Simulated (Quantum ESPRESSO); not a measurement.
**Near-edge structure at the O K edge of SrAs2O6 (P-31m)**

What does one-electron theory with a core hole give for the O K edge of SrAs2O6 (P-31m)?

Method: X-ray absorption near-edge structure, plane-wave PAW LDA, one-electron final states by a Lanczos continued fraction, in Quantum ESPRESSO 7.5.

## 1. The structure

It takes space group P-31m (No. 162, trigonal). The conventional cell has a = 4.879 Å, b = 4.879 Å, c = 5.451 Å, α = 90.00°, β = 90.00°, γ = 120.00°. Nearest to Sr lie 6 O at 2.52 Å. Nearest to As lie 6 O at 1.84 Å. Nearest to O lie 2 As at 1.84 Å and 1 Sr at 2.52 Å. Farther neighbours and most contacts between anions are not listed.

## 2. Ground state of the crystal

A plain self-consistent run shows whether there is a gap, which decides the set-up of the core-hole run.

The PAW data sets are made with ld1.x, with reconstruction data.

The input, scf.in:

```
&control
   calculation='scf', prefix='x', pseudo_dir='../pp', outdir='tmp', tprnfor=.true.
/
&system
   ibrav=0, nat=9, ntyp=4, nbnd=34
   ecutwfc=50, ecutrho=360
   occupations='smearing', smearing='mv', degauss=0.015
/
&electrons
   conv_thr=9.0e-08, electron_maxstep=120
   mixing_beta=0.5
/
ATOMIC_SPECIES
Sr 1.0 Sr.lda-spn-kjpaw.UPF
As 1.0 As.lda-n-kjpaw.UPF
O3 1.0 O.lda-n-kjpaw.UPF
O 1.0 O.lda-n-kjpaw.UPF
CELL_PARAMETERS angstrom
  4.87850429 0.00000000 0.00000000
  -2.43925215 4.22490865 0.00000000
  0.00000000 0.00000000 5.45107397
ATOMIC_POSITIONS crystal
Sr   0.00000000 0.00000000 0.00000000
As   0.66666667 0.33333333 0.50000000
As   0.33333333 0.66666667 0.50000000
O3   0.61644588 0.00000000 0.69059964
O    0.38355412 0.00000000 0.30940036
O    0.61644588 0.61644588 0.30940036
O    0.38355412 0.38355412 0.69059964
O    0.00000000 0.38355412 0.30940036
O    0.00000000 0.61644588 0.69059964
K_POINTS automatic
6 6 5 0 0 0
```

On the command line:

```console
> OMP_NUM_THREADS=1 mpirun --oversubscribe --bind-to none -np 4 pw.x -nk 4 -in scf.in > scf.out
```

The log of the run:

```text
     [... banner and references ...]
using ibrav=0 with symmetry is DISCOURAGED, use correct ibrav instead

     G-vector sticks info
     --------------------

     Using Slab Decomposition

     bravais-lattice index     =            0
     lattice parameter (alat)  =       9.2190  a.u.
     unit-cell volume          =     758.1981 (a.u.)^3
     number of atoms/cell      =            9
     number of atomic types    =            4
     number of electrons       =        56.00
     number of Kohn-Sham states=           34
     kinetic-energy cutoff     =      50.0000  Ry
     charge density cutoff     =     360.0000  Ry
     scf convergence threshold =      9.0E-08
     mixing beta               =       0.5000
     number of iterations used =            8  plain     mixing
     Exchange-correlation= SLA  PZ   NOGX NOGC
                           (   1   1   0   0   0   0   0)

     celldm(1)=   9.219037  celldm(2)=   0.000000  celldm(3)=   0.000000
     celldm(4)=   0.000000  celldm(5)=   0.000000  celldm(6)=   0.000000

     crystal axes: (cart. coord. in units of alat)
               a(1) = (   1.000000   0.000000   0.000000 )
               a(2) = (  -0.500000   0.866025   0.000000 )
               a(3) = (   0.000000   0.000000   1.117366 )

     reciprocal axes: (cart. coord. in units 2 pi/alat)
               b(1) = (  1.000000  0.577350 -0.000000 )
               b(2) = (  0.000000  1.154701  0.000000 )
               b(3) = (  0.000000 -0.000000  0.894962 )

     PseudoPot. #1 for Sr:     Pseudo is Projector augmented-wave + core cor, Zval = 10.0

     PseudoPot. #2 for As:     Pseudo is Projector augmented-wave + core cor, Zval =  5.0

     ../pp/O.lda-n-kjpaw.UPF
     Pseudo is Projector augmented-wave + core cor, Zval =  6.0
     Shape of augmentation charge: PSQ
     Using radial grid of 1095 points,  4 beta functions with:
                l(1) =   0
                l(2) =   0
                l(3) =   1
                l(4) =   1
     Q(r) pseudized with 0 coefficients

     ../pp/O.lda-n-kjpaw.UPF
     Pseudo is Projector augmented-wave + core cor, Zval =  6.0
     Shape of augmentation charge: PSQ
     Using radial grid of 1095 points,  4 beta functions with:
                l(1) =   0
                l(2) =   0
                l(3) =   1
                l(4) =   1
     Q(r) pseudized with 0 coefficients

     atomic species   valence    mass     pseudopotential
     Sr               10.00     1.00000     Sr( 1.00)
     As                5.00     1.00000     As( 1.00)
     O3                6.00     1.00000     O ( 1.00)
     O                 6.00     1.00000     O ( 1.00)

      2 Sym. Ops. (no inversion) found

   Cartesian axes

     site n.     atom                  positions (alat units)
         1        Sr     tau(   1) = (   0.0000000   0.0000000   0.0000000  )
         2        As     tau(   2) = (   0.5000000   0.2886751   0.5586829  )
         3        As     tau(   3) = (  -0.0000000   0.5773503   0.5586829  )
         4        O3     tau(   4) = (   0.6164459   0.0000000   0.7716524  )
         5        O      tau(   5) = (   0.3835541   0.0000000   0.3457134  )
         6        O      tau(   6) = (   0.3082229   0.5338578   0.3457134  )
         7        O      tau(   7) = (   0.1917771   0.3321676   0.7716524  )
         8        O      tau(   8) = (  -0.1917771   0.3321676   0.3457134  )
         9        O      tau(   9) = (  -0.3082229   0.5338578   0.7716524  )

     number of k points=    55  Marzari-Vanderbilt smearing, width (Ry)=  0.0150
                       cart. coord. in units 2pi/alat
        k(    1) = (   0.0000000   0.0000000   0.0000000), wk =   0.0111111
        k(    2) = (   0.0000000   0.0000000   0.1789924), wk =   0.0222222
        k(    3) = (   0.0000000   0.0000000   0.3579848), wk =   0.0222222
        k(    4) = (   0.0000000   0.1924501   0.0000000), wk =   0.0222222
[...]
Initial potential from superposition of free atoms

     starting charge      55.9932, renormalised to      56.0000
     Starting wfcs are   40 randomized atomic wfcs
     Checking if some PAW data can be deallocated...

     per-process dynamical memory:   102.7 Mb

     Self-consistent Calculation

     iteration #  1     ecut=    50.00 Ry     beta= 0.50
     Davidson diagonalization with overlap
     ethr =  1.00E-02,  avg # of iterations =  3.6

     total energy              =    -835.83947570 Ry
     estimated scf accuracy    <       2.58208278 Ry

     iteration #  2     ecut=    50.00 Ry     beta= 0.50
     Davidson diagonalization with overlap
     ethr =  4.61E-03,  avg # of iterations =  4.2

     total energy              =    -836.93201988 Ry
     estimated scf accuracy    <       0.60159276 Ry

     iteration #  3     ecut=    50.00 Ry     beta= 0.50
     Davidson diagonalization with overlap
     ethr =  1.07E-03,  avg # of iterations =  5.2

     total energy              =    -836.97014845 Ry
     estimated scf accuracy    <       0.08381858 Ry

     iteration #  4     ecut=    50.00 Ry     beta= 0.50
     Davidson diagonalization with overlap
     ethr =  1.50E-04,  avg # of iterations = 13.3

     total energy              =    -837.03486787 Ry
     estimated scf accuracy    <       0.14447846 Ry

     iteration #  5     ecut=    50.00 Ry     beta= 0.50
     Davidson diagonalization with overlap
     ethr =  1.50E-04,  avg # of iterations =  2.3

     total energy              =    -837.03465469 Ry
     estimated scf accuracy    <       0.02082092 Ry

[...]
c_bands:  1 eigenvalues not converged
[...]
c_bands:  1 eigenvalues not converged
[...]
total energy              =    -837.05572936 Ry
[...]
iteration # 11     ecut=    50.00 Ry     beta= 0.50
     Davidson diagonalization with overlap
     ethr =  2.22E-07,  avg # of iterations =  2.0

     total energy              =    -837.05574197 Ry
     estimated scf accuracy    <       0.00001128 Ry

     iteration # 12     ecut=    50.00 Ry     beta= 0.50
     Davidson diagonalization with overlap
     ethr =  2.01E-08,  avg # of iterations =  5.1

     total energy              =    -837.05574992 Ry
     estimated scf accuracy    <       0.00000076 Ry

     iteration # 13     ecut=    50.00 Ry     beta= 0.50
     Davidson diagonalization with overlap
     c_bands:  1 eigenvalues not converged
     ethr =  1.36E-09,  avg # of iterations =  4.3

     End of self-consistent calculation

          k = 0.0000 0.0000 0.0000 (  4529 PWs)   bands (ev):

   -25.9603 -15.2303 -11.9784 -11.9346 -11.9345 -10.5894 -10.5893  -7.9309
    -7.9309  -7.8240  -6.2235  -1.3958  -0.9595   0.1598   0.1599   0.5531
     0.5531   3.4719   3.5800   3.5800   4.2733   4.8054   4.8055   4.8488
     4.9018   4.9018   5.0449   5.0449   8.8913  10.4969  13.0373  13.4925
    13.7624  13.7641

     [... bands of 54 further k-points ...]

     the Fermi energy is     6.9375 ev

!    total energy              =    -837.05575024 Ry
     total all-electron energy =    -16281.534068 Ry
     estimated scf accuracy    <       0.00000003 Ry
     smearing contrib. (-TS)   =       0.00000000 Ry
     internal energy E=F+TS    =    -837.05575024 Ry

     The total energy is F=E-TS. E is the sum of the following terms:
     one-electron contribution =     -82.57547997 Ry
     hartree contribution      =      76.81110719 Ry
     xc contribution           =     -85.96048708 Ry
     ewald contribution        =    -208.87080588 Ry
     one-center paw contrib.   =    -536.46008449 Ry

     convergence has been achieved in  13 iterations

     Forces acting on atoms (cartesian axes, Ry/au):

     atom    1 type  1   force =     0.00000023    0.00000000    0.00000655
     atom    2 type  2   force =     0.00000079    0.00000069    0.00000303
     atom    3 type  2   force =     0.00000079   -0.00000069    0.00000303
     atom    4 type  3   force =     0.01489610    0.00000000    0.02420209
     atom    5 type  4   force =    -0.01489797   -0.00000000   -0.02420390
     atom    6 type  4   force =     0.00744643    0.01290407   -0.02420498
     atom    7 type  4   force =    -0.00744640   -0.01289941    0.02419959
     atom    8 type  4   force =     0.00744643   -0.01290407   -0.02420498
     atom    9 type  4   force =    -0.00744640    0.01289941    0.02419959

     Total force =     0.069613     Total SCF correction =     0.000383

     XML data file, charge density, pseudopotentials, collected wavefunctions

=------------------------------------------------------------------------------=
   JOB DONE.
=------------------------------------------------------------------------------=
```

Run time: 45 s. Hardware: 4 MPI ranks of Intel Xeon Platinum 8559C (Emerald Rapids), shared host; peak memory 0.22 GiB.

Absorbing atoms carry a label of their own (element plus a letter or digit), as the spectrum program needs them as separate species.

The mesh shows a gap of 3.53 eV, so the hole is first treated in a charged cell, without the excited electron.

## 3. Spectrum without a core hole, O atom 4

Without a hole the spectrum is the empty density of states of the right symmetry on the absorber, weighted by matrix elements. It needs only the small cell and serves as the baseline.

The absorber has 2 As at 1.84 Å (bent, 100°, site symmetry m).

The input, xspectra.in:

```
&input_xspectra
   calculation='xanes_dipole', edge='K'
   prefix='x', outdir='tmp', xiabs=3, xe0=7.1269
   xonly_plot=.false., x_save_file='xanes.sav'
   xniter=3000, xcheck_conv=20, xerror=0.005
   xcoordcrys=.false., xepsilon(1)=1, xepsilon(2)=0, xepsilon(3)=0
/
&plot
   xnepoint=413, xemin=-10, xemax=45, terminator=.true., cut_occ_states=.true.
   xgamma=0.4
/
&pseudos
   filecore='../O.wfc'
/
&cut_occ
   cut_desmooth=0.1, cut_stepl=0.05, cut_stepu=0.05, cut_ierror=1e-5
/
5 5 4 0 0 0
```

On the command line:

```console
> OMP_NUM_THREADS=1 mpirun --oversubscribe --bind-to none -np 4 xspectra.x -nk 4 -in xspectra.in > xspectra.out
```

The log of the run:

```text
     [... banner and references ...]
Reading input_file

     calculation: xanes_dipole

     xepsilon  [cartesian coordinates]:   1.000000   0.000000   0.000000

     xonly_plot: FALSE
        => complete calculation: Lanczos + spectrum plot

     filecore (core-wavefunction file): ../O.wfc

     main plot parameters:
        cut_occ_states: TRUE
        gamma_mode:  constant
        -> using xgamma [eV]:  0.40
        xemin [eV]: -10.00
        xemax [eV]:  45.00
        xnepoint:  413
        xe0 [eV]:   7.126900 (energy zero read in input file)

[...]
Results of STEP 1 successfully written in x_save_file
     x_save_file name:
     ->  xanes.sav
     x_save_file version:  2

     ... End STEP 1 ...

     ... Begin STEP 2 ...

     The spectrum is calculated using the following parameters:
        xe0 [eV]:    7.1269
        the occupied states are elimintate from the spectrum
        xemin [eV]: -10.00
        xemax [eV]:  45.00
        xnepoint:  413
        constant broadening parameter [eV]:    0.400
        Core level energy [eV]:  -543.1
         (from electron binding energy of neutral atoms in X-ray data booklet)

     Cross-section successfully written in xanes.dat

     ... End STEP 2 ...

                                END JOB XSpectra
```

The job ended after 89 s (4 MPI ranks; peak memory 0.15 GiB; 5.9 min of CPU time).

The O K spectrum, O atom 4, no core hole (energy from the lowest empty level; intensity scaled to a mean of 1 over the first 20 eV; the points at xe0, where the cut of filled states can leave a spike, are interpolated; polarised curves are means over the symmetry-equivalent atoms):

```
E (eV)  isotropic  ε ⊥ c  ε ∥ c
  -2.0       0.06   0.06   0.05
  -1.5       0.07   0.07   0.06
  -1.0       0.09   0.10   0.08
  -0.5       0.14   0.14   0.13
   0.0       0.24   0.24   0.22
   0.5       0.49   0.50   0.48
   1.0       1.03   1.07   0.96
   1.5       1.89   2.11   1.47
   2.0       1.49   1.77   0.93
   2.5       0.59   0.69   0.41
   3.0       0.37   0.39   0.31
   3.5       0.42   0.40   0.46
   4.0       0.69   0.61   0.86
   4.5       0.79   0.78   0.83
   5.0       0.85   0.88   0.79
   5.5       0.94   0.98   0.86
   6.0       1.22   1.22   1.20
   6.5       1.70   1.71   1.69
   7.0       2.01   2.07   1.88
   7.5       2.15   2.14   2.18
   8.0       2.17   2.14   2.23
   8.5       2.09   2.13   2.00
   9.0       2.01   2.20   1.62
   9.5       1.63   1.81   1.26
  10.0       1.27   1.39   1.03
  10.5       1.36   1.45   1.17
  11.0       1.31   1.38   1.17
  11.5       0.98   1.01   0.92
  12.0       0.86   0.83   0.92
  12.5       0.89   0.80   1.09
  13.0       0.85   0.78   1.00
  13.5       0.66   0.59   0.80
  14.0       0.60   0.57   0.67
  14.5       0.75   0.76   0.73
  15.0       0.75   0.78   0.67
  15.5       0.65   0.63   0.68
  16.0       0.55   0.50   0.66
  16.5       0.54   0.48   0.64
  17.0       0.53   0.49   0.60
  17.5       0.48   0.44   0.56
  18.0       0.52   0.49   0.57
  18.5       0.46   0.44   0.52
  19.0       0.45   0.43   0.51
  19.5       0.48   0.44   0.56
  20.0       0.46   0.42   0.54
  20.5       0.48   0.46   0.53
  21.0       0.50   0.49   0.54
  21.5       0.53   0.51   0.57
  22.0       0.54   0.52   0.58
  22.5       0.52   0.49   0.59
  23.0       0.52   0.48   0.60
  23.5       0.51   0.48   0.58
  24.0       0.55   0.49   0.66
  24.5       0.56   0.50   0.66
  25.0       0.53   0.49   0.60
  25.5       0.59   0.56   0.65
  26.0       0.70   0.70   0.69
  26.5       0.76   0.78   0.74
  27.0       0.68   0.68   0.68
  27.5       0.70   0.72   0.64
  28.0       0.74   0.78   0.66
  28.5       0.73   0.76   0.69
  29.0       0.78   0.81   0.72
  29.5       0.77   0.79   0.73
  30.0       0.70   0.69   0.71
  30.5       0.65   0.65   0.65
  31.0       0.61   0.63   0.55
  31.5       0.58   0.61   0.51
  32.0       0.54   0.58   0.47
```

Main maxima below 24 eV (height): 1.6 eV (1.98), 7.9 eV (2.19), 10.7 eV (1.39) and 14.7 eV (0.78). A K edge sees empty p states on the absorber.

## 4. Another broadening

The final state's lifetime shortens with energy, so measured features broaden above the edge; the saved Lanczos coefficients are redrawn with a width that grows.

The input, xspectra_plot.in:

```
&input_xspectra
   calculation='xanes_dipole', edge='K'
   prefix='x', outdir='tmp', xiabs=3, xe0=7.1269
   xonly_plot=.true., x_save_file='xanes.sav'
   xniter=3000, xcheck_conv=20, xerror=0.005
   xcoordcrys=.false., xepsilon(1)=1, xepsilon(2)=0, xepsilon(3)=0
/
&plot
   xnepoint=413, xemin=-10, xemax=45, terminator=.true., cut_occ_states=.true.
   gamma_mode='variable', gamma_energy(1)=4, gamma_energy(2)=25, gamma_value(1)=0.3, gamma_value(2)=2.5
/
&pseudos
   filecore='../O.wfc'
/
&cut_occ
   cut_desmooth=0.1, cut_stepl=0.05, cut_stepu=0.05, cut_ierror=1e-5
/
5 5 4 0 0 0
```

On the command line:

```console
> OMP_NUM_THREADS=1 xspectra.x -in xspectra_plot.in > xspectra_plot.out
```

The log of the run:

```text
     [... banner and references ...]
Reading input_file
     -------------------------------------------------------------------------

     calculation: xanes_dipole

     xonly_plot: TRUE
        => only the spectrum plot

     main plot parameters:
        cut_occ_states: TRUE
        gamma_mode:  variable
        -> first, constant up to point ( 4.00, 0.30) [eV]
        -> then, linear up to point (25.00, 2.50) [eV]
        -> finally, constant up to xemax
        xemin [eV]: -10.00
        xemax [eV]:  45.00
        xnepoint:  413
[...]
xemin [eV]: -10.00
        xemax [eV]:  45.00
        xnepoint:  413
        energy-dependent broadening parameter:
         -> first, constant up to point ( 4.00, 0.30) [eV]
         -> then, linear up to point (25.00, 2.50) [eV]
         -> finally, constant up to xemax
        Core level energy [eV]:  -543.1
         (from electron binding energy of neutral atoms in X-ray data booklet)

     Cross-section successfully written in xanes.dat

     -------------------------------------------------------------------------
                                END JOB XSpectra
     -------------------------------------------------------------------------
[key lines of the parts left out:]
Fermi level [eV]:   5.3626
```

Elapsed: 5 s, on 1 MPI rank; peak memory 0.05 GiB.

With a Lorentzian half width 0.3 eV up to 4 eV, rising linearly to 2.5 eV at 25 eV (counted from xe0, 1.8 eV below the zero used here), the maxima are 1.7 eV (2.37) and 7.7 eV (1.90).

## 5. Reference energy of the cell

The photon energy needs a difference of total energies, so the cell and mesh of the coming hole run are first run without a hole.

scf.in: that of step 2 with these lines changed.

```diff
@@ -4,5 +4,5 @@
 &system
-   ibrav=0, nat=9, ntyp=4, nbnd=34
+   ibrav=0, nat=9, ntyp=3, nbnd=32
    ecutwfc=50, ecutrho=360
-   occupations='smearing', smearing='mv', degauss=0.015
+   occupations='fixed'
 /
@@ -15,3 +15,2 @@
 As 1.0 As.lda-n-kjpaw.UPF
-O3 1.0 O.lda-n-kjpaw.UPF
 O 1.0 O.lda-n-kjpaw.UPF
@@ -25,3 +24,3 @@
 As   0.33333333 0.66666667 0.50000000
-O3   0.61644588 0.00000000 0.69059964
+O    0.61644588 0.00000000 0.69059964
 O    0.38355412 0.00000000 0.30940036
@@ -32,2 +31,2 @@
 K_POINTS automatic
-6 6 5 0 0 0
+4 4 4 0 0 0
```

On the command line:

```console
> OMP_NUM_THREADS=1 mpirun --oversubscribe --bind-to none -np 4 pw.x -nk 4 -in scf.in > scf.out
```

The log of the run:

```text
     [... banner and references ...]
[banner, memory and clock lines left out]
using ibrav=0 with symmetry is DISCOURAGED, use correct ibrav instead

     G-vector sticks info

     bravais-lattice index     =            0
     lattice parameter (alat)  =       9.2190  a.u.
     unit-cell volume          =     758.1981 (a.u.)^3
     number of atoms/cell      =            9
     number of atomic types    =            3
     number of electrons       =        56.00
[...]
Forces acting on atoms (cartesian axes, Ry/au):

     atom    1 type  1   force =     0.00000000    0.00000000    0.00000000
     atom    2 type  2   force =     0.00000000    0.00000000    0.00000000
     atom    3 type  2   force =     0.00000000    0.00000000    0.00000000
[...]
atom    8 type  3   force =     0.00746523   -0.01293016   -0.02433367
     atom    9 type  3   force =    -0.00746523    0.01293016    0.02433367

     Total force =     0.069931     Total SCF correction =     0.000785

     XML data file, charge density, pseudopotentials, collected wavefunctions
[key lines of the parts left out:]
!    total energy              =    -837.05572234 Ry
convergence has been achieved in  13 iterations
```

It took 16 s on 4 MPI ranks; peak memory 0.19 GiB.

Reference energy: -221521.556 eV with the cores included.

[end of part 1 of 4]

[Banner, clock and machine lines of the logs are left out without a mark of their own.]

[Logs are printed without paths, hosts, clocks, repeated set-up lines and the standing remarks that a program may print on its own settings, such as how far it seeks lower states.]

[Hosts, paths, dates, database ids (printed as entryN), source tags and the programs' standing remarks are cut or masked in the printed files.]

[Lists of maxima count a maximum above −3 eV only where it reaches 4 % of the highest in the window and stands out from its surroundings by 2 % of it (1.5 % where it reaches 55 %); shoulders and weaker maxima are passed over, and of the rest the first, up to two pre-edge ones and the few strongest are named.]
